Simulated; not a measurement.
# Charge state +1 of V_Rb in Rb2SiF6 (Fm-3m), part 2 of 2

Wanted: the geometry of V_Rb at charge +1 in Rb2SiF6 (Fm-3m), and the states that it brings. We take a cell of 36 host atoms with 1 Rb taken out.

Plane-wave PAW DFT, PBEsol; relaxation and single points of a defect supercell at fixed charge in a uniform background.

So far: The starting structure; Relaxation, PBEsol.

**3. Single point on the relaxed structure**

Level of this step: plane-wave PAW DFT, PBEsol; single point of a charged defect supercell on the structure relaxed with PBEsol; PAW set soft_1.

This run also reports how far each state near the gap is spread.

Input file qp1.point/input.yaml:

```yaml
crystal:
  checkpoint: "../qp1.relax_smeared.run"
  host: checkpoint
total_charge: 1
basis:
  ecutwfc: 420
  xc_grid: 2
hamiltonian:
  xc: pbesol
  pseudopotentials: { kind: paw, paw: { folder: soft_1 }, xc_functional: pbe }
kpoints:
  mp_grid: { grid: [1, 1, 1] }
scf:
  occupations: { method: fermi_dirac, width: 0.01 }
  max_iter: 60
output:
  forces: true
  eigenvalues: true
  charged_corrections:
    epsilon: 1.95
    static_epsilon: 5.55
    defect_position: [0.75, 0.25, 0.25]
  eigenstates: { localisation: true }
  populations: true
  band_densities: [{ bands: [v1, v1] }, { bands: [c1, c1] }]
  write_density: true
  write_potential: true
  volumetric_format: npy
checkpoint:
  read: "../qp1.relax_smeared.run"
  write: "../qp1.point.run"
  compress: false
  write_wavefunctions: false
  write_every: 100000
```

Run with:

```
> dft run input.yaml --threads 4 --pin off --max-ram 15073MiB --backend cpu --events-out ev --progress --plain --runs-dir out
```

Numbers of over 12 decimals in the logs are rounded to 6 here.

The log of the run:

```text
[...]
crystal.checkpoint: the structure is that of <dir>, a `relax` run, at its step 5: its result, under pbesol at a charge of 1 e; 35 atoms read, 0 with a starting moment; crystal.structure_sha256 for this input is
[...]
Crystal: 35 atoms, lattice volume = 596.789 Å³
Basis set: ecut = 420 eV, 11633 PW (Γ), exchange–correlation on 120×120×120 points (8 copies of the dense FFT grid, shifted against one another)
Bands: 158, of which v1, the nominal top of the filled ones, is band 123 counted from 1 (122 counted from 0)
Symmetry: 1 space group operations
[...]
k-points: 1
[...]
Stability of the state it starts from, as read at its close in the unpolarized treatment: not read negative (Ritz values of 1 − χ₀K, real part plus size of imaginary part, from 1.1 to 1.2, by its mixing steps under no symmetry)
[...]
SCF iter   1: F=—  HF=-44256.497929 eV  |F-HF|=—  |Δ(HF+E_count)|=         —  Δρ=3.27e-6  dr2=6.90e-8  ethr=8.87e-11  ⟨swp⟩=3.0  Hψ=258  notcnv=0
[...]
SCF iter   3: F=-44256.497929 eV  HF=-44256.497929 eV  |F-HF|=3.66e-8  |Δ(HF+E_count)|=   3.67e-9  Δρ=2.55e-6  dr2=4.44e-8  ethr=2.80e-11  ⟨swp⟩=6.0  Hψ=786  notcnv=0
SCF 1 converged in 3 iterations: F = -44256.497929 eV  dr2 = 4.44e-8
[...]
WARN: The input density's exchange-correlation potential varies sharply where the density is thin. Do not read a vacuum level from v_tot or v_xc, or from such a field of the output density. [...]
SCF converged after 3 iterations
Free energy (F): -44256.497929 eV
[...]
Internal energy: -44256.447168 eV  (E = F + TS)
E sigma→0 (E₀):  -44256.472549 eV
Entropy (-TS):   -0.050761 eV (-1.450 meV/atom)
Fermi energy:    -0.190133 eV
[...]
--- Forces (eV/Å), atoms counted from 1 ---
  atom   1  Rb     0.00044499     0.00018429     0.00015405
  atom   2  Rb    -0.00008625     0.00008002     0.00000578
  [... 9 atoms left out ...]
  atom  12  F      0.00044453    -0.00004265    -0.00008893
  [... 1 atom left out ...]
  atom  14  F     -0.00003518    -0.00081543     0.00085506
  [... 1 atom left out ...]
  atom  16  F     -0.00074712     0.00068298    -0.00054754
  [... 4 atoms left out ...]
  atom  21  F     -0.00000560    -0.00012640    -0.00022845
  atom  22  F      0.00026891     0.00005133    -0.00080188
  [... 1 atom left out ...]
  atom  24  F     -0.00044878     0.00081770    -0.00017956
  [... 1 atom left out ...]
  atom  26  F      0.00075212    -0.00005847    -0.00007338
  [... 3 atoms left out ...]
  atom  30  F     -0.00074979     0.00044974     0.00000468
  atom  31  F      0.00029716    -0.00034978    -0.00006416
  [... 2 atoms left out ...]
  atom  34  F     -0.00020785    -0.00002591    -0.00012887
  [... 1 atom left out ...]
  max |Σ_I F_I| component: 8.15e-5 eV/Å
--- Charged-cell corrections in eV (Makov–Payne, q = +1.000 e, ε = 1.950 of the electrons, 5.550 with the ions) ---
[...]
E_corr1          = +1.244281  (monopole, q²α_M/2εL)
  F Makov-Payne    = n/a  (the rows are of the electrons' constant alone; dft place-levels tells what screens the charge)
[...]
--- Band table (eV) ---
[...]
--- Löwdin populations: 35 sites ---
  site symbol       q [e]
     0     Rb      8.1009
     1     Rb      8.1009
  [... 9 atoms left out ...]
    11      F      7.4513
  [... 1 atom left out ...]
    13      F      7.4514
  [... 1 atom left out ...]
    15      F      7.4515
  [... 4 atoms left out ...]
    20      F      7.4513
    21      F      7.4514
  [... 1 atom left out ...]
    23      F      7.4515
  [... 1 atom left out ...]
    25      F      7.4514
  [... 3 atoms left out ...]
    29      F      7.4515
    30      F      7.4514
  [... 2 atoms left out ...]
    33      F      7.4514
  [... 1 atom left out ...]
  spilling = 0.006024 (of n_electrons = 246.000000)
--- Band densities, each state counted as filled ---
  window                                       electrons  max residual (eV)  cut levels
  bands: [v1, v1]                               2.000000             3.2e-9           1
  bands: [c1, c1]                               2.000000             3.2e-9           1
```

It took 2.4 s on 4 threads of Arm Neoverse V2, shared host; peak memory 0.6 GiB; 7.1 s of CPU time.

In the SCF lines HF is the Harris–Foulkes energy and dr2 the Hartree energy of the density residual, in eV; the loop may stop once dr2 is under the threshold and the program's other checks hold. Hψ counts applications of the Hamiltonian.

States next to the filling edge at the first k-point, on the run's own zero (eigenstates.tsv). The participation number counts the atoms that a state is spread over, of 35; bands count from 0.

| spin | band | energy (eV) | occupation | participation | largest share on | share |
| --- | --- | --- | --- | --- | --- | --- |
| both | 118 | -0.230 | 1.96 | 24.3 | F12 | 0.04 |
| both | 119 | -0.208 | 1.72 | 21.4 | F34 | 0.07 |
| both | 120 | -0.208 | 1.72 | 21.4 | F14 | 0.06 |
| both | 121 | -0.202 | 1.54 | 19.6 | F16 | 0.07 |
| both | 122 | -0.202 | 1.54 | 20.4 | F24 | 0.08 |
| both | 123 | -0.202 | 1.54 | 22.7 | F12 | 0.06 |
| both | 124 | 7.516 | 0.00 | 33.9 | F15 | 0.03 |
| both | 125 | 9.809 | 0.00 | 23.7 | Rb6 | 0.08 |
| both | 126 | 9.809 | 0.00 | 23.7 | Rb4 | 0.09 |
| both | 127 | 9.956 | 0.00 | 28.9 | Rb5 | 0.08 |
| both | 128 | 10.147 | 0.00 | 18.7 | F33 | 0.10 |

Valence electrons by atom (Löwdin), nearest atoms first, with the excess over far atoms of the same element, which can also hold differences between inequivalent host sites (the log counts sites from 0):

| atom | distance from the centre (Å) | electrons | excess |
| --- | --- | --- | --- |
| F12 | 3.07 | 7.451 | -0.027 |
| F16 | 3.07 | 7.452 | -0.027 |
| F24 | 3.07 | 7.451 | -0.027 |
| F34 | 3.07 | 7.451 | -0.027 |
| F30 | 3.07 | 7.452 | -0.027 |
| F21 | 3.07 | 7.451 | -0.027 |
| F22 | 3.07 | 7.451 | -0.027 |
| F31 | 3.07 | 7.451 | -0.027 |

Electrostatic potential energy in the ac plane at fractional y = 0.250, through the centre, with atoms of Rb and F within 0.45 Å of it. With pseudopotentials it is smooth inside the atoms' cores, unlike the true potential.

Ten even steps from '_' (-102 eV) to '@' (10 eV), each cell a mean:
```
**%%@@@@@@@@@@@@@@@@@@##**%%@@@@@@@@@@@@@@@@@@##
%%@@@@@@@@@@@@@@@@@@@@@@%%@@@@@@@@@@@@@@@@@@@@@@
@@@@@@@@@@@@@@@@@@@@@@@@@@@@@@@@@@@@@@@@@@@@@@@@
@@@@@@@@%%##**##%%@@@@@@@@@@@@@@%%##**##%%@@@@@@
@@@@@@%%**....--##@@@@@@@@@@@@%%**::..--%%@@@@@@
@@@@@@%%==______**@@@@@@@@@@@@%%--____..**@@@@@@
@@@@@@%%++____::##@@@@@@@@@@@@%%++____::##@@@@@@
@@@@@@@@##====**%%@@@@@@@@@@@@@@##++==**%%@@@@@@
@@@@@@@@@@%%%%%%@@@@@@@@@@@@@@@@@@%%%%%%@@@@@@@@
@@@@@@@@@@@@@@@@@@@@@@@@@@@@@@@@@@@@@@@@@@@@@@@@
##%%@@@@@@@@@@@@@@@@@@####@@@@@@@@@@@@@@@@@@@@%%
**##@@@@@@@@@@@@@@@@%%****%%@@@@@@@@@@@@@@@@@@##
##%%@@@@@@@@@@@@@@@@@@####%%@@@@@@@@@@@@@@@@@@%%
@@@@@@@@@@@@@@@@@@@@@@@@@@@@@@@@@@@@@@@@@@@@@@@@
@@@@@@@@@@@@@@@@@@@@@@@@@@@@@@@@@@@@@@@@@@@@@@@@
@@@@@@@@%%##**##%%@@@@@@@@@@@@@@@@@@@@@@@@@@@@@@
@@@@@@%%**....--##@@@@@@@@@@@@@@@@@@@@@@@@@@@@@@
@@@@@@%%==____..**@@@@@@@@@@@@@@@@@@@@@@@@@@@@@@
@@@@@@%%++____..##@@@@@@@@@@@@@@@@@@@@@@@@@@@@@@
@@@@@@@@##++==**%%@@@@@@@@@@@@@@@@@@@@@@@@@@@@@@
@@@@@@@@@@%%%%%%@@@@@@@@@@@@@@@@@@@@@@@@@@@@@@@@
@@@@@@@@@@@@@@@@@@@@@@@@@@@@@@@@@@@@@@@@@@@@@@@@
%%@@@@@@@@@@@@@@@@@@@@%%%%@@@@@@@@@@@@@@@@@@@@%%
**##@@@@@@@@@@@@@@@@%%****%%@@@@@@@@@@@@@@@@@@##
```
Columns run along a (8.4 Å; values clipped at the 3rd and 97th percentile), rows up along c (8.4 Å). Atoms in or near the plane, at fractional coordinates: Rb at (0.25, 0.75), Rb at (0.25, 0.25), Rb at (0.75, 0.75), F at (0.00, 0.51), F at (0.49, 0.99), F at (0.00, 0.99), F at (0.49, 0.51).

Valence density in the ac plane at fractional y = 0.250, through the centre, with atoms of Rb and F within 0.45 Å of it. It is the smooth field of the valence electrons, not physical close to the nuclei.

Values in e/Å³, 13 rows by 16 columns, each cell a mean:
```
2.1 0.5 0.1 0.0 0.0 0.0 0.2 1.6 1.9 0.4 0.1 0.0 0.0 0.0 0.2 1.2
0.2 0.1 0.2 0.5 0.6 0.3 0.1 0.1 0.2 0.1 0.2 0.5 0.6 0.3 0.1 0.1
0.0 0.1 0.7 1.8 1.8 1.2 0.2 0.0 0.0 0.1 0.7 1.7 1.8 1.2 0.2 0.0
0.0 0.1 0.8 1.8 1.8 1.3 0.2 0.0 0.0 0.1 0.9 1.8 1.8 1.3 0.2 0.0
0.1 0.1 0.2 0.8 0.9 0.4 0.1 0.1 0.1 0.1 0.2 0.7 0.9 0.4 0.1 0.1
1.4 0.4 0.1 0.1 0.1 0.1 0.2 1.1 1.3 0.3 0.1 0.1 0.1 0.0 0.1 0.9
3.2 0.7 0.1 0.0 0.0 0.0 0.3 2.4 2.9 0.5 0.0 0.0 0.0 0.0 0.2 1.8
0.4 0.2 0.1 0.1 0.2 0.1 0.1 0.4 0.4 0.1 0.0 0.0 0.0 0.0 0.1 0.3
0.0 0.1 0.4 1.2 1.4 0.7 0.1 0.0 0.0 0.0 0.0 0.0 0.0 0.0 0.0 0.0
0.0 0.1 0.9 1.9 1.7 1.5 0.3 0.0 0.0 0.0 0.0 0.0 0.0 0.0 0.0 0.0
0.0 0.1 0.5 1.5 1.6 0.9 0.1 0.0 0.0 0.0 0.0 0.0 0.0 0.0 0.0 0.0
0.3 0.1 0.1 0.2 0.3 0.1 0.1 0.2 0.2 0.1 0.0 0.0 0.0 0.0 0.0 0.2
2.7 0.7 0.1 0.0 0.0 0.0 0.3 2.0 2.4 0.4 0.0 0.0 0.0 0.0 0.2 1.5
```
Columns run along a (8.4 Å), rows up along c (8.4 Å). Atoms in or near the plane, at fractional coordinates: Rb at (0.25, 0.75), Rb at (0.25, 0.25), Rb at (0.75, 0.75), F at (0.00, 0.51), F at (0.49, 0.99), F at (0.00, 0.99), F at (0.49, 0.51).

**4. A series in k-mesh**

Input file qp1.s0/input.yaml:

```yaml
crystal:
  checkpoint: "../qp1.relax_smeared.run"
  host: checkpoint
total_charge: 1
basis:
  ecutwfc: 420
  xc_grid: 2
hamiltonian:
  xc: pbesol
  pseudopotentials: { kind: paw, paw: { folder: soft_1 }, xc_functional: pbe }
kpoints:
  mp_grid: { grid: [1, 1, 1], shift: [0.25, 0.25, 0.25] }
scf:
  occupations: { method: fermi_dirac, width: 0.01 }
  max_iter: 60
output:
  forces: true
  eigenvalues: true
  charged_corrections:
    epsilon: 1.95
    static_epsilon: 5.55
    defect_position: [0.75, 0.25, 0.25]
checkpoint:
  read: "../qp1.relax_smeared.run"
  write: "../qp1.s0.run"
  compress: false
  write_wavefunctions: false
  write_every: 100000
```

Single points on the same structure, on Arm Neoverse V2, shared host:

| setting | threads | energy less the last (eV) | largest force (eV/Å) | SCF cycles | time | peak memory (GiB) |
| --- | --- | --- | --- | --- | --- | --- |
| 1x1x1 quarter point | 4 | 0.0110 | 0.011 | 22 | 8.7 s | 0.82 |
| 1x1x1 zone corner | 4 | 0.0722 | 0.018 | 16 | 4.3 s | 0.78 |
| 2x2x2 Gamma | 4 | -0.0104 | 0.005 | 8 | 16 s | 2.1 |
| 2x2x2 shifted | 4 | 0.0106 | 0.006 | 14 | 21 s | 1.9 |
| 3x3x3 Gamma | 4 | 0.0000 | 0.003 | 10 | 63 s | 2.4 |

From the caveats of place-levels on the PBEsol run of this state at the zone centre alone, each cut to its opening words:

- charge +1: it parts from the run at its places by a charge that spreads by about 3.9 Å along one vector (1.5 Å or more is wide), by its potential at epsilon 1.95, taken [...]
- charge +1: its only k-point is the zone centre, where a defect's energies can be off by tenths of an eV or more
- charge +1: its alignment with the host at atomic sites is doubtful: the mean over the far sites moves by +0.2185 eV from their farther parts to their nearer, more than [...]

**5. Outcome**

| Property | Result |
| --- | --- |
| charge | +1 |
| total moment | none, the run has no spin polarisation |
| energy over the lowest state of this charge, uncorrected | 0.08 eV |
| energy gained in the first finished relaxation of this state as set up | 0.48 eV, from the randomly displaced start |
| largest displacement from the ideal sites | 0.08 Å |
| atoms nearest to the centre | F 3.07, F 3.07, F 3.07, F 3.07, F 3.07, F 3.07, F 3.07, F 3.07, F 3.07, F 3.08, F 3.08, F 3.08 Å |
| states at the filling edge | filled in part |

At charge +1 the cell relaxes by 0.48 eV from its start (a figure that depends in part on that start) in its first finished relaxation; after the last one (PBEsol) atoms stand up to 0.08 Å from the ideal sites. place-levels (PBEsol) holds charge +1 at 2 μB (lowest) and 0 μB (0.08 eV over the lowest), and puts (+1/0) at 0.00 eV (with band filling) above the valence top, with a gap of 7.26 eV. Another run of this charge, with another spin or start, lies 0.08 eV lower under PBEsol at the zone centre alone, a margin that sampling or further relaxation can turn. The energy fell by 0.482 eV from the randomly displaced start; against the sites as typed, F16 ends farthest off, by 0.08 Å, once the mean shift is taken out. Under PBEsol at the zone centre alone, some levels at the filling edge are filled in part, under a smearing of 0.01 eV. Fixed occupations did not converge here, and a width of 0.01 eV did. Limits: sampling at the zone centre alone can move energies of charged and open-shell states by tenths of an eV or more in cells of this size; the images are only 8.4 Å apart; PBEsol makes the gap too small and tends to spread out bound carriers.

[Logs are printed without paths, hosts, clocks, repeated set-up lines and the standing remarks that a program may print on its own settings, such as how far it seeks lower states.]

[Hosts, paths, dates, database ids (printed as entryN), source tags and the programs' standing remarks are cut or masked in the printed files.]

[A defect's name tells the site on which it was built; relaxed atoms can leave that site.]

[For some hosts the program warned that the k-mesh of the response run may be too coarse for force constants and the static dielectric constant; such warnings are not shown here.]
